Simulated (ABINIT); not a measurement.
# Beyond one shot: InP (F-43m), part 3 of 3

Wanted: G0W0 and self-consistent gaps of InP (F-43m), with the cost of the cycles.

ABINIT 10.8.3; PBE and many-body steps on it, plane waves. Known limits of the many-body steps: not at the basis limit; mesh may overstate the screening; no spin-orbit coupling; coarse k mesh.

So far. Step 11 (QSGW, cycle 3): Against the cycle before, the gap moves by +0.002 eV.

### Step 14. QSGW, cycle 4

This step: QSGW on PBE, plane waves, norm-conserving pseudopotentials.

run.abi

```
acell 3*1.0 Angstrom
rprim 
  -0.000000000000 2.934350000000 2.934350000000
  2.934350000000 -0.000000000000 2.934350000000
  2.934350000000 2.934350000000 -0.000000000000
ntypat 2
znucl 49 15
natom 2
typat 1 2
xred 
  0.000000000000 0.000000000000 0.000000000000
  0.250000000000 0.250000000000 0.250000000000
pp_dirpath "pseudos"
pseudos "In.upf, P.upf"
ecut 33
ngkpt 4 4 4
nshiftk 1
shiftk 0 0 0
kptopt 1
chksymbreak 0
istwfk *1
occopt 1
irdwfk 1
optdriver 4
nband 95
gwcalctyp 28
ecutsigx 33
symsigma 0
nkptgw 8
kptgw 
  0.0000000000 0.0000000000 0.0000000000
  0.2500000000 0.0000000000 0.0000000000
  0.5000000000 0.0000000000 0.0000000000
  0.2500000000 0.2500000000 0.0000000000
  0.5000000000 0.2500000000 0.0000000000
  -0.2500000000 0.2500000000 0.0000000000
  0.5000000000 0.5000000000 0.0000000000
  -0.2500000000 0.5000000000 0.2500000000
bdgw 
  11 23
  11 23
  11 23
  11 23
  11 23
  11 23
  11 23
  11 23
ecuteps 5
irdscr 1
ppmodel 1
irdqps 1
rhoqpmix 0.3
indata_prefix "in"
outdata_prefix "out"
tmpdata_prefix "tmp"
```

Started as:

```
OMP_NUM_THREADS=1 mpirun -n 8 abinit run.abi > log
```

The log of the run:

```text
.Version 10.8.3 of ABINIT. v10.8.2 released Aug 2026.

 Symmetries : space group F-4 3 m (#216); Bravais cF (face-center cubic)
[... echo of the input left out ...]
== DATASET  1 ==================================================================
-   mpi_nproc: 8, omp_nthreads: 1 (-1 if OMP is not activated)

--- !DatasetInfo
iteration_state: {dtset: 1, }
dimensions: {natom: 2, nkpt: 8, mband: 95, nsppol: 1, nspinor: 1, nspden: 1, mpw: 3119, }
cutoff_energies: {ecut:  33.0, pawecutdg:  -1.0, }
[...]
.  kptgw no:  3; Maximum DeltaE = (  -0.000  -0.001) for band index: 11
[...]
.  kptgw no:  7; Maximum DeltaE = (   0.006   0.000) for band index: 13
.  kptgw no:  8; Maximum DeltaE = (   0.005  -0.003) for band index: 13

== END DATASET(S) ==============================================================
================================================================================

 -outvars: echo values of variables after computation  --------
           etotal      0.0000000000E+00
            nband          95
             nkpt           8
          spgroup         216
 [... the other variables as echoed above ...]

 Calculation completed.
```

It took 59 s on 8 MPI ranks of Arm Neoverse V2, shared host; peak memory 2.4 GiB.

Numbers from this step:

| Item | Value |
| --- | --- |
| quasiparticle gap on the mesh | 1.550 eV |
| gap of the density functional on the mesh | 0.6876 eV |
| k of the valence top | 0, 0, 0 |
| k of the conduction bottom | 0, 0, 0 |
| least direct quasiparticle gap on the computed points | 1.550 eV |

Against the cycle before, the gap moves by −0.015 eV.

### Step 15. Screening, 4×4×4 mesh, 95 bands, screening to 136.1 eV

This step: RPA screening on PBE, plane waves, norm-conserving pseudopotentials.

run.abi

```
acell 3*1.0 Angstrom
rprim 
  -0.000000000000 2.934350000000 2.934350000000
  2.934350000000 -0.000000000000 2.934350000000
  2.934350000000 2.934350000000 -0.000000000000
ntypat 2
znucl 49 15
natom 2
typat 1 2
xred 
  0.000000000000 0.000000000000 0.000000000000
  0.250000000000 0.250000000000 0.250000000000
pp_dirpath "pseudos"
pseudos "In.upf, P.upf"
ecut 33
ngkpt 4 4 4
nshiftk 1
shiftk 0 0 0
kptopt 1
chksymbreak 0
istwfk *1
occopt 1
irdwfk 1
optdriver 3
nband 95
ecuteps 5
inclvkb 2
awtr 1
symchi 1
gwcalctyp 28
mbpt_sciss 0.871 eV
nqptdm 1
qptdm 
  0 0 0
indata_prefix "in"
outdata_prefix "out"
tmpdata_prefix "tmp"
```

The log of the run:

```text
.Version 10.8.3 of ABINIT. v10.8.2 released Aug 2026.

 Symmetries : space group F-4 3 m (#216); Bravais cF (face-center cubic)
[... echo of the input left out ...]
== DATASET  1 ==================================================================
-   mpi_nproc: 8, omp_nthreads: 1 (-1 if OMP is not activated)

--- !DatasetInfo
iteration_state: {dtset: 1, }
dimensions: {natom: 2, nkpt: 8, mband: 95, nsppol: 1, nspinor: 1, nspden: 1, mpw: 3119, }
cutoff_energies: {ecut:  33.0, pawecutdg:  -1.0, }
[...]
[... chi0 elements left out ...]
 For q-point:  0.000010 0.000020 0.000030
  dielectric constant =  26.5206
  dielectric constant without local fields =  27.7563

  Average fulfillment of the sum rule on Im[epsilon] for q-point    1 :     59.17  [%]
[... wings left out ...]
== END DATASET(S) ==============================================================
================================================================================

 -outvars: echo values of variables after computation  --------
           etotal      0.0000000000E+00
            nband          95
             nkpt           8
          spgroup         216
 [... the other variables as echoed above ...]

 Calculation completed.
```

The job ended after 3.6 s (8 MPI ranks; peak memory 1 GiB).

This step gave:

```yaml
eps_infinity_with_local_fields_on_this_mesh_along_the_program_s_q_direction: 26.52
the_same_without_local_fields: 27.76
plasma_frequency: 26.64 eV
plane_waves_in_the_screening_matrix: 169
```

This screening uses the functional's bands under a rigid shift, the mean opening of the cycle before.

### Step 16. Screening, 4×4×4 mesh, 95 bands, screening to 136.1 eV

This step: RPA screening on PBE from quasiparticle energies and orbitals, plane waves, norm-conserving pseudopotentials.

run.abi: that of step 15 with these lines changed.

```diff
@@ -29,7 +29,13 @@
 symchi 1
+irdqps 1
 gwcalctyp 28
-mbpt_sciss 0.871 eV
-nqptdm 1
+nqptdm 7
 qptdm 
-  0 0 0
+  0.2500000000 0.0000000000 0.0000000000
+  0.5000000000 0.0000000000 0.0000000000
+  0.2500000000 0.2500000000 0.0000000000
+  0.5000000000 0.2500000000 0.0000000000
+  -0.2500000000 0.2500000000 0.0000000000
+  0.5000000000 0.5000000000 0.0000000000
+  -0.2500000000 0.5000000000 0.2500000000
 indata_prefix "in"
```

mrgscr.stdin

```
2
merged
q0_SCR
out_SCR
1
```

Started as:

```
OMP_NUM_THREADS=1 mpirun -n 8 abinit run.abi > log; mrgscr < mrgscr.stdin
```

The log of the run:

```text
.Version 10.8.3 of ABINIT. v10.8.2 released Aug 2026.

 Symmetries : space group F-4 3 m (#216); Bravais cF (face-center cubic)
[... echo of the input left out ...]
== DATASET  1 ==================================================================
-   mpi_nproc: 8, omp_nthreads: 1 (-1 if OMP is not activated)

--- !DatasetInfo
iteration_state: {dtset: 1, }
dimensions: {natom: 2, nkpt: 8, mband: 95, nsppol: 1, nspinor: 1, nspden: 1, mpw: 3119, }
cutoff_energies: {ecut:  33.0, pawecutdg:  -1.0, }
[...]
q-point number  1        q = ( 0.250000, 0.000000, 0.000000) [r.l.u.]
--------------------------------------------------------------------------------
[... chi0 elements left out ...]
  Average fulfillment of the sum rule on Im[epsilon] for q-point    2 :     73.17  [%]

--------------------------------------------------------------------------------
  q-point number  2        q = ( 0.500000, 0.000000, 0.000000) [r.l.u.]
--------------------------------------------------------------------------------
[... chi0 elements left out ...]
  Average fulfillment of the sum rule on Im[epsilon] for q-point    3 :     66.80  [%]

 [... 5 further q-points ...]
```

It took 8.9 s on 8 MPI ranks; peak memory 1.1 GiB.

This step gave:

| Quantity | Value |
| --- | --- |
| plasma frequency | 26.64 eV |
| plane waves in the screening matrix | 169 |

This screening reads the quasiparticle levels of the cycle before.

### Step 17. QSGW, cycle 5

This step: QSGW on PBE, plane waves, norm-conserving pseudopotentials.

run.abi: that of step 16 with these lines changed.

```diff
@@ -23,12 +23,10 @@
 irdwfk 1
-optdriver 3
+optdriver 4
 nband 95
-ecuteps 5
-inclvkb 2
-awtr 1
-symchi 1
-irdqps 1
 gwcalctyp 28
-nqptdm 7
-qptdm 
+ecutsigx 33
+symsigma 0
+nkptgw 8
+kptgw 
+  0.0000000000 0.0000000000 0.0000000000
   0.2500000000 0.0000000000 0.0000000000
@@ -40,2 +38,16 @@
   -0.2500000000 0.5000000000 0.2500000000
+bdgw 
+  11 23
+  11 23
+  11 23
+  11 23
+  11 23
+  11 23
+  11 23
+  11 23
+ecuteps 5
+irdscr 1
+ppmodel 1
+irdqps 1
+rhoqpmix 0.3
 indata_prefix "in"
```

Started as:

```
OMP_NUM_THREADS=1 mpirun -n 8 abinit run.abi > log
```

The log of the run:

```text
.Version 10.8.3 of ABINIT. v10.8.2 released Aug 2026.

 Symmetries : space group F-4 3 m (#216); Bravais cF (face-center cubic)
[... echo of the input left out ...]
== DATASET  1 ==================================================================
-   mpi_nproc: 8, omp_nthreads: 1 (-1 if OMP is not activated)

--- !DatasetInfo
iteration_state: {dtset: 1, }
dimensions: {natom: 2, nkpt: 8, mband: 95, nsppol: 1, nspinor: 1, nspden: 1, mpw: 3119, }
cutoff_energies: {ecut:  33.0, pawecutdg:  -1.0, }
[...]
.  kptgw no:  3; Maximum DeltaE = (   0.002  -0.001) for band index: 11
[...]
.  kptgw no:  7; Maximum DeltaE = (   0.003  -0.000) for band index: 12
.  kptgw no:  8; Maximum DeltaE = (  -0.002  -0.005) for band index: 13

== END DATASET(S) ==============================================================
================================================================================

 -outvars: echo values of variables after computation  --------
           etotal      0.0000000000E+00
            nband          95
             nkpt           8
          spgroup         216
 [... the other variables as echoed above ...]

 Calculation completed.
```

Wall time 59 s (8 MPI ranks); peak memory 2.4 GiB; 7.9 min of CPU time.

This step gave:

* quasiparticle gap on the mesh: 1.541 eV
* gap of the density functional on the mesh: 0.6876 eV
* k of the valence top: 0, 0, 0
* k of the conduction bottom: 0, 0, 0
* least direct quasiparticle gap on the computed points: 1.541 eV

Against the cycle before, the gap moves by −0.009 eV.

### Step 18. The runs together

Times are wall times on 8 MPI ranks of Arm Neoverse V2, shared host, good to a factor of about two. A run's time includes the screening step that it read.

| run | mesh | bands | screening cutoff (eV) | DFT gap (eV) | gap on the mesh (eV) | direct (eV) | ε∞ used | time |
| --- | --- | --- | --- | --- | --- | --- | --- | --- |
| G0W0 | 4×4×4 | 95 | 136.1 | 0.688 | 1.343 | 1.343 | 47.17 | 14 s |
| QSGW, cycle 1 | 4×4×4 | 95 | 136.1 | 0.688 | 1.490 | 1.490 | 47.17 | 72 s |
| QSGW, cycle 2 | 4×4×4 | 95 | 136.1 | 0.688 | 1.563 | 1.563 | 27.39 | 71 s |
| QSGW, cycle 3 | 4×4×4 | 95 | 136.1 | 0.688 | 1.565 | 1.565 | 26.50 | 72 s |
| QSGW, cycle 4 | 4×4×4 | 95 | 136.1 | 0.688 | 1.550 | 1.550 | 26.40 | 72 s |
| QSGW, cycle 5 | 4×4×4 | 95 | 136.1 | 0.688 | 1.541 | 1.541 | 26.52 | 72 s |

### Step 19. What came out

```json
{
 "G0W0": "1.343 eV",
 "QSGW, cycle 1": "1.490 eV",
 "QSGW, cycle 2": "1.563 eV",
 "QSGW, cycle 3": "1.565 eV",
 "QSGW, cycle 4": "1.550 eV",
 "QSGW, cycle 5": "1.541 eV",
 "known limits": "not at the basis limit; mesh may overstate the screening; no spin-orbit coupling; coarse k mesh"
}
```

**Reading.** Only the bands that the input lists are updated; the others, empty or deep, keep the functional's energies or take a rigid shift. QSGW ends at 1.54 eV, +0.20 eV from G0W0, after 5 cycles that took 5.8 min beside the first screening; the last moved the gap by 0.009 eV. Bands and cutoff are finite, so the gap is not at the basis limit. The miss can reach some tenths of an eV and take either sign; the mesh is an error of its own. The 4×4×4 mesh is coarse for this cell, which bears on the long-range parts of exchange and screening. The RPA ε∞ on this mesh reaches over 25; with a narrow direct gap a coarse mesh can overstate it, and the correction is then too small. In the updated screening the q = 0 part is built from Kohn-Sham bands under a rigid shift, the other q from the quasiparticle levels. The many-body steps are scalar-relativistic: spin-orbit coupling is not in them.

[Paths, hosts, dates, memory and timing lines, banners, echoed tables and standing remarks are left out of the program output.]

[Logs are printed without paths, hosts, clocks, repeated set-up lines and the standing remarks that a program may print on its own settings, such as how far it seeks lower states.]

[Runs of the session that timed out or met a known fault of the program may be left out.]

[Hosts, paths, dates, database ids (printed as entryN), source tags and the programs' standing remarks are cut or masked in the printed files.]

[G0W0 gaps are taken among the corrected bands and points alone; a level outside them can change the order at an edge.]

[Where the unnamed code stands beside ABINIT at settings called matched, ABINIT's density can come from a denser mesh and the files from another edition; pairs whose starting gaps differed by over 0.03 eV were left out, so agreement reads better than it is.]
